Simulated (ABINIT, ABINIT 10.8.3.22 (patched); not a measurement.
# CsI (Pm-3m): making up for missing bands

Wanted: gap and time of CsI (Pm-3m) with truncated and completed band sums.

Main program and level: ABINIT 10.8.3.22 (patched build); PBEsol and many-body steps on it, plane waves.

## (1) The structure

Symmetry: Pm-3m, No. 221, cubic system. The conventional cell has a = 4.567 Å, b = 4.567 Å, c = 4.567 Å, α = 90.00°, β = 90.00°, γ = 90.00°. Cs has 8 I at 3.95 Å nearest. Nearest to I lie 8 Cs at 3.95 Å. Farther neighbours and most contacts between anions are not listed.

As a file:

```cif
data_structure
_symmetry_space_group_name_H-M 'P 1'
_symmetry_Int_Tables_number 1
_cell_length_a 4.5667
_cell_length_b 4.5667
_cell_length_c 4.5667
_cell_angle_alpha 90.000
_cell_angle_beta 90.000
_cell_angle_gamma 90.000
_cell_volume 95.24
loop_
_atom_site_label
_atom_site_type_symbol
_atom_site_fract_x
_atom_site_fract_y
_atom_site_fract_z
_atom_site_occupancy
Cs1 Cs 0.00000 0.00000 0.00000 1
I2 I 0.50000 0.50000 0.50000 1
```

The cell and positions come from the Crystallography Open Database and are kept as given unless a step says otherwise. Spin-orbit coupling is left out unless a step names it.

## (2) Empty states on the mesh, 2×2×2 mesh, 85 bands

This step: ABINIT 10.8.3.22 (patched build); DFT, PBEsol, plane waves, norm-conserving pseudopotentials.

The sums over transitions need many empty states on a uniform mesh; this step solves for them.

File run.abi:

```
acell 3*1.0 Angstrom
rprim 
  4.566700000000 0.000000000000 0.000000000000
  0.000000000000 4.566700000000 0.000000000000
  0.000000000000 0.000000000000 4.566700000000
ntypat 2
znucl 55 53
natom 2
typat 1 2
xred 
  0.000000000000 0.000000000000 0.000000000000
  0.500000000000 0.500000000000 0.500000000000
pp_dirpath "pseudos"
pseudos "Cs.upf, I.upf"
ecut 31
ngkpt 2 2 2
nshiftk 1
shiftk 0 0 0
kptopt 1
chksymbreak 0
iscf -2
irdden 1
istwfk *1
nband 85
nbdbuf 6
tolwfr 1e-09
nstep 60
prtvol 0
indata_prefix "in"
outdata_prefix "out"
tmpdata_prefix "tmp"
```

On the command line:

```console
> abinit run.abi > log
```

Numbers of over 12 decimals in the logs are rounded to 6 here.

Output:

```text
.Version 10.8.3.22 of ABINIT. v10.8.2 released Aug 2026.

 Symmetries : space group Pm -3 m (#221); Bravais cP (primitive cubic)
[... echo of the input left out ...]
== DATASET  1 ==================================================================
-   mpi_nproc: 1, omp_nthreads: -1 (-1 if OMP is not activated)

--- !DatasetInfo
iteration_state: {dtset: 1, }
dimensions: {natom: 2, nkpt: 4, mband: 85, nsppol: 1, nspinor: 1, nspden: 1, mpw: 5400, }
cutoff_energies: {ecut:  31.0, pawecutdg:  -1.0, }
[...]
1.32032    1.32032    1.32890    1.32890    1.32890    1.33451    1.35754    1.44643
   1.44643    1.47513    1.47513    1.47513    1.49192    1.49192    1.49192    1.49472
   1.49472    1.49472    1.49946    1.49946    1.49946
 prteigrs : prtvol=0 or 1, do not print more k-points.

== END DATASET(S) ==============================================================
================================================================================

 -outvars: echo values of variables after computation  --------
            nband          85
             nkpt           4
          spgroup         221
 [... the other variables as echoed above ...]

 Calculation completed.
```

Run time: 1.8 min. Hardware: 1 MPI rank of Arm Neoverse N1, shared host; peak memory 0.09 GiB.

This step gave:

```yaml
gap: 3.710 eV
k_of_the_valence_top: 0.5, 0.5, 0
k_of_the_conduction_bottom: 0, 0, 0
least_direct_gap: 3.798 eV
k_points_computed: 4
lowest_point_of_the_top_converged_band_above_the_valence_top: 39.27 eV
```

On this mesh the gap is 3.710 eV.

The density comes from a self-consistent run that is not shown.

## (3) Screening, 2×2×2 mesh, 79 bands, screening to 122.5 eV

The RPA dielectric matrix is built and inverted for each q.

This step: RPA screening on PBEsol, plane waves, norm-conserving pseudopotentials.

Edit run.abi of step 2 so:

```diff
@@ -20,10 +20,11 @@
 chksymbreak 0
-iscf -2
-irdden 1
 istwfk *1
-nband 85
-nbdbuf 6
-tolwfr 1e-09
-nstep 60
-prtvol 0
+occopt 1
+irdwfk 1
+optdriver 3
+nband 79
+ecuteps 4.5
+inclvkb 2
+awtr 1
+symchi 1
 indata_prefix "in"
```

On the command line:

```console
> abinit run.abi > log
```

Output:

```text
.Version 10.8.3.22 of ABINIT. v10.8.2 released Aug 2026.

 Symmetries : space group Pm -3 m (#221); Bravais cP (primitive cubic)
[... echo of the input left out ...]
== DATASET  1 ==================================================================
-   mpi_nproc: 1, omp_nthreads: -1 (-1 if OMP is not activated)

--- !DatasetInfo
iteration_state: {dtset: 1, }
dimensions: {natom: 2, nkpt: 4, mband: 79, nsppol: 1, nspinor: 1, nspden: 1, mpw: 5400, }
cutoff_energies: {ecut:  31.0, pawecutdg:  -1.0, }
electrons: {nelect:   1.60000000E+01, charge:   0.00000000E+00, occopt:   1.00000000E+00, tsmear:   1.00000000E-02, }

 SCREENING: Calculation of the susceptibility and dielectric matrices

 Based on a program developped by R.W. Godby, V. Olevano, G. Onida, and L. Reining.
 Incorporated in ABINIT by V. Olevano, G.-M. Rignanese, and M. Torrent.
.Using double precision arithmetic ; gwpc =  8

[... cell and pseudopotentials left out ...]
--------------------------------------------------------------------------------

 ==== K-mesh for the wavefunctions ====
 Number of points in the irreducible wedge :     4
[... list of points left out ...]
 Together with 48 symmetry operations and time-reversal symmetry
 yields     8 points in the full Brillouin Zone.

 ==== Q-mesh for the screening function ====
 Number of points in the irreducible wedge :     4
[... list of points left out ...]
 Together with 48 symmetry operations and time-reversal symmetry
 yields     8 points in the full Brillouin Zone.

 setmesh: FFT mesh size selected  =    30x   30x   30
          total number of points  =        27000

 vcoul_init : cutoff-mode = AUXILIARY_FUNCTION
 q-points for optical limit:   1
     1)      0.000010    0.000020    0.000030

- screening: taking advantage of time-reversal symmetry
- Maximum band index for partially occupied states nbvw = 8
- Remaining bands to be divided among processors   nbcw = 71
- Number of bands treated by each node ~71

 Number of electrons calculated from density =   16.0000; Expected =   16.0000
 average of density, n =  0.024895
 r_s =    2.1245
 omega_plasma =   15.2200 [eV]

 calculating chi0 at frequencies [eV] :
  1    0.000000E+00    0.000000E+00
  2    0.000000E+00    1.521996E+01

--------------------------------------------------------------------------------
  q-point number  1        q = ( 0.000000, 0.000000, 0.000000) [r.l.u.]
--------------------------------------------------------------------------------
[... chi0 elements left out ...]
 For q-point:  0.000010 0.000020 0.000030
  dielectric constant =   4.0182
  dielectric constant without local fields =   4.8207

  Average fulfillment of the sum rule on Im[epsilon] for q-point    1 :     80.49  [%]
[... wings left out ...]
  q-point number  2        q = ( 0.500000, 0.000000, 0.000000) [r.l.u.]
--------------------------------------------------------------------------------
[... chi0 elements left out ...]
  Average fulfillment of the sum rule on Im[epsilon] for q-point    2 :     91.25  [%]

 [... 2 further q-points ...]
```

Elapsed: 22 s, on 1 MPI rank; peak memory 0.25 GiB.

This step gave:

```yaml
eps_infinity_with_local_fields_on_this_mesh_along_the_program_s_q_direction: 4.018
the_same_without_local_fields: 4.821
plasma_frequency: 15.22 eV
plane_waves_in_the_screening_matrix: 257
```

Local fields lower ε∞ by 17 %. On a Γ-centred mesh this coarse the value itself is usually too large, while a short band sum pulls it down.

## (4) 79 bands

The self-energy is evaluated for the states that the input lists, and the levels follow from it, in one-shot runs by the linearised quasiparticle equation.

This step: G0W0 on PBEsol, plane waves, norm-conserving pseudopotentials.

Edit run.abi of step 3 so:

```diff
@@ -23,8 +23,17 @@
 irdwfk 1
-optdriver 3
+optdriver 4
 nband 79
+gwcalctyp 0
+ecutsigx 31
+symsigma 1
+nkptgw 2
+kptgw 
+  0.5000000000 0.5000000000 0.0000000000
+  0.0000000000 0.0000000000 0.0000000000
+bdgw 
+  6 10
+  6 11
 ecuteps 4.5
-inclvkb 2
-awtr 1
-symchi 1
+irdscr 1
+ppmodel 1
 indata_prefix "in"
```

On the command line:

```console
> abinit run.abi > log
```

Output:

```text
.Version 10.8.3.22 of ABINIT. v10.8.2 released Aug 2026.

 Symmetries : space group Pm -3 m (#221); Bravais cP (primitive cubic)
[... echo of the input left out ...]
== DATASET  1 ==================================================================
-   mpi_nproc: 1, omp_nthreads: -1 (-1 if OMP is not activated)

--- !DatasetInfo
iteration_state: {dtset: 1, }
dimensions: {natom: 2, nkpt: 4, mband: 79, nsppol: 1, nspinor: 1, nspden: 1, mpw: 5400, }
cutoff_energies: {ecut:  31.0, pawecutdg:  -1.0, }
electrons: {nelect:   1.60000000E+01, charge:   0.00000000E+00, occopt:   1.00000000E+00, tsmear:   1.00000000E-02, }

 SIGMA: Calculation of the GW corrections

 Based on a program developped by R.W. Godby, V. Olevano, G. Onida, and L. Reining.
 Incorporated in ABINIT by V. Olevano, G.-M. Rignanese, and M. Torrent.
.Using double precision arithmetic ; gwpc =  8

[... cell and pseudopotentials left out ...]
--------------------------------------------------------------------------------

 ==== K-mesh for the wavefunctions ====
 Number of points in the irreducible wedge :     4
[... list of points left out ...]
 Together with 48 symmetry operations and time-reversal symmetry
 yields     8 points in the full Brillouin Zone.

 ==== Q-mesh for screening function ====
 Number of points in the irreducible wedge :     4
[... list of points left out ...]
 Together with 48 symmetry operations and time-reversal symmetry
 yields     8 points in the full Brillouin Zone.

 vcoul_init : cutoff-mode = AUXILIARY_FUNCTION
 q-points for optical limit:   1
     1)      0.000010    0.000020    0.000030
 setmesh: FFT mesh size selected  =    45x   45x   45
          total number of points  =        91125

 Number of electrons calculated from density =   16.0000; Expected =   16.0000
 average of density, n =  0.024895
 r_s =    2.1245
 omega_plasma =   15.2200 [eV]

 === KS Band Gaps ===
  >>>> For spin  1
   Minimum direct gap =   3.7975 [eV], located at k-point      :   0.0000  0.0000  0.0000
   Fundamental gap    =   3.7097 [eV], Top of valence bands at :   0.5000  0.5000  0.0000
                                       Bottom of conduction at :   0.0000  0.0000  0.0000
 SIGMA fundamental parameters:
 PLASMON POLE MODEL  1
 number of plane-waves for SigmaX                 5257
 number of plane-waves for SigmaC and W            257
 number of plane-waves for wavefunctions          5257
 number of bands                                    79
 number of independent spin polarizations            1
 number of spinorial components                      1
 number of k-points in IBZ                           4
 number of q-points in IBZ                           4
 number of symmetry operations                      48
 number of k-points in BZ                            8
 number of q-points in BZ                            8
 number of frequencies for dSigma/dE                 9
 frequency step for dSigma/dE [eV]                0.25
 number of omega for Sigma on real axis              0
 max omega for Sigma on real axis  [eV]           0.00
 zcut for avoiding poles [eV]                     0.10

 EPSILON^-1 parameters (SCR file):
 dimension of the eps^-1 matrix on file            257
 dimension of the eps^-1 matrix used               257
 number of plane-waves for wavefunctions          5257
 number of bands                                    79
 number of q-points in IBZ                           4
 number of frequencies                               2
 number of real frequencies                          1
 number of imag frequencies                          1

 matrix elements of self-energy operator (all in [eV])

 Perturbative Calculation

--- !SelfEnergy_ee
iteration_state: {dtset: 1, }
kpoint     : [   0.500,    0.500,    0.000, ]
spin       : 1
KS_gap     :    4.142
QP_gap     :    5.777
Delta_QP_KS:    1.635
data: !SigmaeeData |
     Band     E0 <VxcDFT>   SigX SigC(E0)      Z dSigC/dE  Sig(E)    E-E0       E
        6   0.460 -10.635 -13.706   1.872   0.799  -0.251 -11.593  -0.959  -0.499
        7   0.460 -10.635 -13.706   1.872   0.799  -0.251 -11.593  -0.959  -0.499
        8   1.330 -11.101 -14.125   1.920   0.801  -0.248 -11.986  -0.885   0.445
        9   5.471  -6.991  -3.003  -3.090   0.835  -0.197  -6.241   0.750   6.221
       10   6.156  -7.576  -3.386  -3.095   0.834  -0.199  -6.663   0.913   7.069

--- !SelfEnergy_ee
iteration_state: {dtset: 1, }
kpoint     : [   0.000,    0.000,    0.000, ]
spin       : 1
KS_gap     :    3.798
QP_gap     :    5.488
Delta_QP_KS:    1.691
data: !SigmaeeData |
     Band     E0 <VxcDFT>   SigX SigC(E0)      Z dSigC/dE  Sig(E)    E-E0       E
        6   1.242 -11.089 -14.096   1.897   0.801  -0.248 -11.979  -0.890   0.352
        7   1.242 -11.089 -14.096   1.897   0.801  -0.248 -11.979  -0.890   0.352
        8   1.242 -11.089 -14.096   1.897   0.801  -0.248 -11.979  -0.890   0.352
        9   5.039  -7.032  -2.901  -3.175   0.838  -0.194  -6.231   0.801   5.840
       10   5.427  -7.014  -3.031  -3.061   0.834  -0.199  -6.245   0.769   6.196
       11   5.427  -7.014  -3.031  -3.061   0.834  -0.199  -6.245   0.769   6.196

== END DATASET(S) ==============================================================
================================================================================

 -outvars: echo values of variables after computation  --------
           etotal      0.0000000000E+00
            nband          79
             nkpt           4
          spgroup         221
 [... the other variables as echoed above ...]

 Calculation completed.
```

Run time: 28 s. Hardware: 1 MPI rank; peak memory 0.26 GiB.

This step gave:

```
G0W0 gap on the points computed              : 5.395 eV
starting gap on the mesh                     : 3.710 eV
k of the valence top                         : 0.5, 0.5, 0
k of the conduction bottom                   : 0, 0, 0
Z at the valence top                         : 0.801
Z at the conduction bottom                   : 0.838
least direct G0W0 gap on the computed points : 5.488 eV
```

The gap on the mesh goes from 3.71 eV to 5.39 eV, a correction of +1.69 eV.

## (5) Screening, 2×2×2 mesh, 16 bands, screening to 122.5 eV

This step: RPA screening on PBEsol, plane waves, norm-conserving pseudopotentials.

Edit run.abi of step 4 so:

```diff
@@ -23,17 +23,8 @@
 irdwfk 1
-optdriver 4
-nband 79
-gwcalctyp 0
-ecutsigx 31
-symsigma 1
-nkptgw 2
-kptgw 
-  0.5000000000 0.5000000000 0.0000000000
-  0.0000000000 0.0000000000 0.0000000000
-bdgw 
-  6 10
-  6 11
+optdriver 3
+nband 16
 ecuteps 4.5
-irdscr 1
-ppmodel 1
+inclvkb 2
+awtr 1
+symchi 1
 indata_prefix "in"
```

On the command line:

```console
> abinit run.abi > log
```

Output:

```text
.Version 10.8.3.22 of ABINIT. v10.8.2 released Aug 2026.

 Symmetries : space group Pm -3 m (#221); Bravais cP (primitive cubic)
[... echo of the input left out ...]
== DATASET  1 ==================================================================
-   mpi_nproc: 1, omp_nthreads: -1 (-1 if OMP is not activated)

--- !DatasetInfo
iteration_state: {dtset: 1, }
dimensions: {natom: 2, nkpt: 4, mband: 16, nsppol: 1, nspinor: 1, nspden: 1, mpw: 5400, }
cutoff_energies: {ecut:  31.0, pawecutdg:  -1.0, }
electrons: {nelect:   1.60000000E+01, charge:   0.00000000E+00, occopt:   1.00000000E+00, tsmear:   1.00000000E-02, }

 SCREENING: Calculation of the susceptibility and dielectric matrices

 Based on a program developped by R.W. Godby, V. Olevano, G. Onida, and L. Reining.
 Incorporated in ABINIT by V. Olevano, G.-M. Rignanese, and M. Torrent.
.Using double precision arithmetic ; gwpc =  8

[... cell and pseudopotentials left out ...]
--------------------------------------------------------------------------------

 ==== K-mesh for the wavefunctions ====
 Number of points in the irreducible wedge :     4
[... list of points left out ...]
 Together with 48 symmetry operations and time-reversal symmetry
 yields     8 points in the full Brillouin Zone.

 ==== Q-mesh for the screening function ====
 Number of points in the irreducible wedge :     4
[... list of points left out ...]
 Together with 48 symmetry operations and time-reversal symmetry
 yields     8 points in the full Brillouin Zone.

 setmesh: FFT mesh size selected  =    30x   30x   30
          total number of points  =        27000

 vcoul_init : cutoff-mode = AUXILIARY_FUNCTION
 q-points for optical limit:   1
     1)      0.000010    0.000020    0.000030

- screening: taking advantage of time-reversal symmetry
- Maximum band index for partially occupied states nbvw = 8
- Remaining bands to be divided among processors   nbcw = 8
- Number of bands treated by each node ~8

 Number of electrons calculated from density =   16.0000; Expected =   16.0000
 average of density, n =  0.024895
 r_s =    2.1245
 omega_plasma =   15.2200 [eV]

 calculating chi0 at frequencies [eV] :
  1    0.000000E+00    0.000000E+00
  2    0.000000E+00    1.521996E+01

--------------------------------------------------------------------------------
  q-point number  1        q = ( 0.000000, 0.000000, 0.000000) [r.l.u.]
--------------------------------------------------------------------------------
[... chi0 elements left out ...]
 For q-point:  0.000010 0.000020 0.000030
  dielectric constant =   3.9461
  dielectric constant without local fields =   4.5254

  Average fulfillment of the sum rule on Im[epsilon] for q-point    1 :     21.19  [%]
[... wings left out ...]
  q-point number  2        q = ( 0.500000, 0.000000, 0.000000) [r.l.u.]
--------------------------------------------------------------------------------
[... chi0 elements left out ...]
  Average fulfillment of the sum rule on Im[epsilon] for q-point    2 :     42.03  [%]

 [... 2 further q-points ...]
```

Elapsed: 6.2 s, on 1 MPI rank; peak memory 0.14 GiB.

This step gave:

- ε∞ with local fields, on this mesh, along the program's q direction: 3.946
- the same without local fields: 4.525
- plasma frequency: 15.22 eV
- plane waves in the screening matrix: 257

(Part 1 of 2 ends here.)

[Paths, hosts, dates, memory and timing lines, banners, echoed tables and standing remarks are left out of the program output.]

[Logs are printed without paths, hosts, clocks, repeated set-up lines and the standing remarks that a program may print on its own settings, such as how far it seeks lower states.]

[Runs of the session that timed out or met a known fault of the program may be left out.]

[Hosts, paths, dates, database ids (printed as entryN), source tags and the programs' standing remarks are cut or masked in the printed files.]

[G0W0 gaps are taken among the corrected bands and points alone; a level outside them can change the order at an edge.]

[Where the unnamed code stands beside ABINIT at settings called matched, ABINIT's density can come from a denser mesh and the files from another edition; pairs whose starting gaps differed by over 0.03 eV were left out, so agreement reads better than it is.]
